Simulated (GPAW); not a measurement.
# Core-hole calculation of the Pd L₃ edge in CaP2Pd2 (I4/mmm), part 2 of 2

Aim: the near-edge shape at the Pd L₃ edge of CaP2Pd2 (I4/mmm), and what the core hole does to it.

GPAW 26.7.0; X-ray absorption from dipole matrix elements to empty bands, plane-wave PAW LDA.

So far. Step 3 (Spectrum without a core hole, Pd atom 1): Main maxima below 30 eV (height): 3.8 eV (1.71) and 22.8 eV (0.86). At an L edge the dipole rule selects empty d (and weakly s) states on the absorber, and the strong line at the onset measures the empty part of its d band. Step 5 (Spectrum with XCH, Pd atom 1): Main maxima below 30 eV (height): 3.6 eV (1.55), 16.6 eV (1.02) and 22.2 eV (1.07). 

### 9. Spectrum with XCH, Pd atom 1

A test of how far the result depends on this setting.

Changed against the first core-hole run: k-point spacing of the field to 0.6.

xas.py

```python
import numpy as np
from ase import Atoms
from ase.parallel import parprint, paropen
from gpaw import GPAW, PW, FermiDirac, Mixer, MixerDif, setup_paths
from gpaw.test import gen
setup_paths.insert(0, '.')
gen('Pd', name='fch2p', xcname='LDA', corehole=(2, 1, 1), write_xml=True)
from gpaw.mpi import world
world.barrier()

atoms = Atoms('Pd4Ca2P4',
    cell=[[-2.07772567, 2.07772567, 4.83534148],
     [2.07772567, -2.07772567, 4.83534148],
     [4.15545134, 4.15545134, 0]],
    scaled_positions=[[0, 0.5, 0.25],
     [0.5, 0, 0.75],
     [0.5, 0, 0.25],
     [0, 0.5, 0.75],
     [0, 0, 0],
     [0.5, 0.5, 0.5],
     [0.38810132, 0.38810132, 0],
     [0.88810132, 0.88810132, 0.5],
     [0.61189868, 0.61189868, 0],
     [0.11189868, 0.11189868, 0.5]],
    pbc=True)
atoms.calc = calc = GPAW(legacy_gpaw=True, mode=PW(430, force_complex_dtype=True), xc='LDA', setups={0: 'fch2p'},
    kpts={'size': (3, 3, 3), 'gamma': True}, occupations=FermiDirac(0.1),
    charge=-1, mixer=Mixer(0.1, 5, 50), maxiter=150,
    convergence={'density': 0.0001, 'eigenstates': 1e-6}, txt='scf.txt')
energy = atoms.get_potential_energy() + calc.get_reference_energy()
ef = calc.get_fermi_level()
out = dict(energy=energy, fermi=ef, forces=atoms.get_forces().tolist())
parprint(f'all-electron energy {energy:.4f} eV, Fermi level {ef:.4f} eV')
ev = np.array([[calc.get_eigenvalues(k, s) for k in range(len(calc.get_ibz_k_points()))] for s in range(calc.get_number_of_spins())])
out['homo'], out['lumo'], out['counts'] = ev[ev < ef].max(), ev[ev > ef].min(), sorted(set((ev < ef).sum((0, 2)).tolist()))
out['filled'] = (ev[:, 0] < ef).sum(1).tolist()

from ase.units import Ha
from gpaw.xas import dipole_matrix_elements
nb = int(calc.get_number_of_electrons() / 2) + 122
top, nb = nb, nb + 8 + nb // 12
nscf = calc.fixed_density(kpts={'size': (5, 5, 5), 'gamma': True}, nbands=nb,
    convergence={'bands': top, 'eigenstates': 5e-3}, maxiter=60, txt='nscf.txt')
cell = atoms.cell.array
ops = [cell.T @ U.T @ np.linalg.inv(cell.T) for U in nscf.wfs.kd.symmetry.op_scc]
E = np.arange(-6, 34, 0.1)
fwhm = np.interp(E, [4, 25], [2.25, 3.5])
Y, X, zero, highest = 0, 0, 1e9, 1e9
for spin in range(nscf.get_number_of_spins()):
    wfs = nscf.wfs
    mine = wfs.bd.get_slice()  # this rank's bands
    A = dipole_matrix_elements(wfs.setups[0])
    eps = np.zeros((wfs.kd.nibzkpts, nb))
    d = np.zeros((3, A.shape[1], wfs.kd.nibzkpts, nb), complex)
    for kpt in wfs.kpt_u:
        if kpt.s == spin and 0 in kpt.P_ani:
            eps[kpt.k, mine] = kpt.eps_n * Ha
            d[:, :, kpt.k, mine] = (kpt.weight * wfs.nspins / 2) ** 0.5 * np.inner(A, kpt.P_ani[0])
    world.sum(eps)
    world.sum(d)
    T = np.einsum('amkn,bmkn->abkn', d, d.conj()).real
    T = sum(np.einsum('ai,ijkn,bj->abkn', R, T, R) for R in ops) / len(ops)
    empty = eps > ef
    zero, highest = min(zero, eps[empty].min()), min(highest, eps[:, top - 1].min())
    lines = [(eps, T, empty)] if spin == 0 else lines + [(eps, T, empty)]
for eps, T, empty in lines:
    f = np.einsum('aakn->akn', T).reshape(3, -1)
    x = eps.ravel() - zero
    w = np.interp(x, E, fwhm) / 2.35482
    g = np.exp(-0.5 * ((E[:, None] - x) / w) ** 2) / (w * (2 * np.pi) ** 0.5)
    Y = Y + (f * empty.ravel()) @ g.T
    X = X + (f * ~empty.ravel()) @ g.T
out.update(E=E.round(2).tolist(), xas=Y.tolist(), xes=X.tolist(), zero=zero, valid=highest - zero, nk=len(eps), nb=nb)
for i in range(0, len(E), 10):
    parprint(f'{E[i]:7.2f}', *(f'{v:10.3e}' for v in Y[:, i]))
import json
with paropen('out.json', 'w') as f:
    json.dump(out, f)
```

Started as:

```bash
> OMP_NUM_THREADS=1 mpirun -n 4 gpaw python xas.py
```

Wall time 92 s (4 MPI ranks of Intel Xeon Platinum 8375C at 2.90GHz (Ice Lake), shared host); peak memory 0.45 GiB; 6.1 min of CPU time.

```csv
E (eV),first run,this run
-2.0,0.02,0.02
-1.0,0.17,0.17
0.0,0.54,0.54
1.0,0.97,0.96
2.0,1.26,1.25
3.0,1.49,1.48
4.0,1.52,1.52
5.0,1.25,1.26
6.0,1.05,1.05
7.0,0.99,0.99
8.0,0.86,0.86
9.0,0.72,0.72
10.0,0.73,0.73
11.0,0.83,0.83
12.0,0.87,0.87
13.0,0.86,0.86
14.0,0.85,0.85
15.0,0.92,0.91
16.0,1.01,1.00
17.0,1.02,1.02
18.0,0.98,0.98
19.0,0.99,0.99
20.0,1.02,1.02
21.0,1.05,1.05
22.0,1.07,1.07
23.0,1.06,1.06
24.0,1.02,1.02
25.0,0.95,0.95
26.0,0.89,0.89
27.0,0.85,0.85
28.0,0.85,0.85
29.0,0.90,0.90
30.0,0.96,0.96
31.0,1.01,1.01
32.0,1.05,1.05
```

The scaled spectrum changes by 0 % r.m.s. The highest intensity below 24 eV stays at 3.6 eV.

The photon energy of the zero moves by -0.08 eV.

### 10. What the core hole does

Both curves are counted from their own zero, so only the shift of weight within the empty states shows.

```
E (eV)  no hole   XCH
  -2.0     0.04  0.02
  -1.0     0.31  0.17
   0.0     0.92  0.54
   1.0     1.37  0.97
   2.0     1.49  1.26
   3.0     1.62  1.49
   4.0     1.71  1.52
   5.0     1.44  1.25
   6.0     1.14  1.05
   7.0     1.03  0.99
   8.0     0.89  0.86
   9.0     0.71  0.72
  10.0     0.66  0.73
  11.0     0.72  0.83
  12.0     0.76  0.87
  13.0     0.74  0.86
  14.0     0.73  0.85
  15.0     0.75  0.92
  16.0     0.82  1.01
  17.0     0.84  1.02
  18.0     0.82  0.98
  19.0     0.81  0.99
  20.0     0.83  1.02
  21.0     0.85  1.05
  22.0     0.86  1.07
  23.0     0.86  1.06
  24.0     0.85  1.02
  25.0     0.81  0.95
  26.0     0.76  0.89
  27.0     0.73  0.85
  28.0     0.72  0.85
  29.0     0.73  0.90
  30.0     0.75  0.96
  31.0     0.78  1.01
  32.0     0.80  1.05
```

With each curve scaled to its own mean, the area from −2 to 6 eV with the hole is 7.7 against 9.5, and the centre of weight from −1 to 20 eV moves by +1.0 eV (first and strongest maxima below 20 eV: 3.8 eV (1.71) without the hole, 3.6 eV (1.55) and 16.6 eV (1.02) with it): the near-edge weight falls against the higher-lying part.

### 11. What came out

| Item | Value |
| --- | --- |
| absorber and edge | Pd L₃, atom 1 of the ground-state input (counted from 1) |
| surroundings | 4 P at 2.47 Å, 4 Pd at 2.94 Å and 4 Ca at 3.19 Å (distorted cuboctahedral, site symmetry -4m2) |
| highest intensity below 24 eV | 3.6 eV above the zero, height 1.55 |

The Pd L₃ edge of atom 1, with 4 P at 2.47 Å, 4 Pd at 2.94 Å and 4 Ca at 3.19 Å (distorted cuboctahedral, site symmetry -4m2), has its highest intensity of the first 24 eV at 3.6 eV above the zero, 1.5 times the mean level of the first 20 eV (Gaussian full width 2.25 eV up to 4 eV, rising linearly to 3.5 eV at 25 eV). With each curve scaled to its own mean, the area from −2 to 6 eV with the hole is 7.7 against 9.5, and the centre of weight from −1 to 20 eV moves by +1.0 eV (first and strongest maxima below 20 eV: 3.8 eV (1.71) without the hole, 3.6 eV (1.55) and 16.6 eV (1.02) with it): the near-edge weight falls against the higher-lying part. A cell with holes 4.2 Å apart changes the curve by 2 % r.m.s. (2 % after the best shift). Changing the k-point spacing of the field to 0.6 alters the shape by 0 % r.m.s., so this setting is converged. At the Pd L₃ edge of atom 1 polarisation matters most near 1.4 eV, where the curves differ by 0.3 on this scale. Only the L₃ part is meant: spin–orbit coupling of the core level isn't computed and the L₂ copy isn't added. The script folds with a Gaussian, whereas the core hole's own line is a Lorentzian, so the onset is too steep and the first peak too high. The holes are only 5.7 Å apart, so the shape is probably not converged with cell size; no larger cell was run here. The structure is a computed Materials Project entry and may be a hypothetical form.

[Logs are printed without paths, hosts, clocks, repeated set-up lines and the standing remarks that a program may print on its own settings, such as how far it seeks lower states.]

[Hosts, paths, dates, database ids (printed as entryN), source tags and the programs' standing remarks are cut or masked in the printed files.]

[Lists of maxima count a maximum above −3 eV only where it reaches 4 % of the highest in the window and stands out from its surroundings by 2 % of it (1.5 % where it reaches 55 %); shoulders and weaker maxima are passed over, and of the rest the first, up to two pre-edge ones and the few strongest are named.]
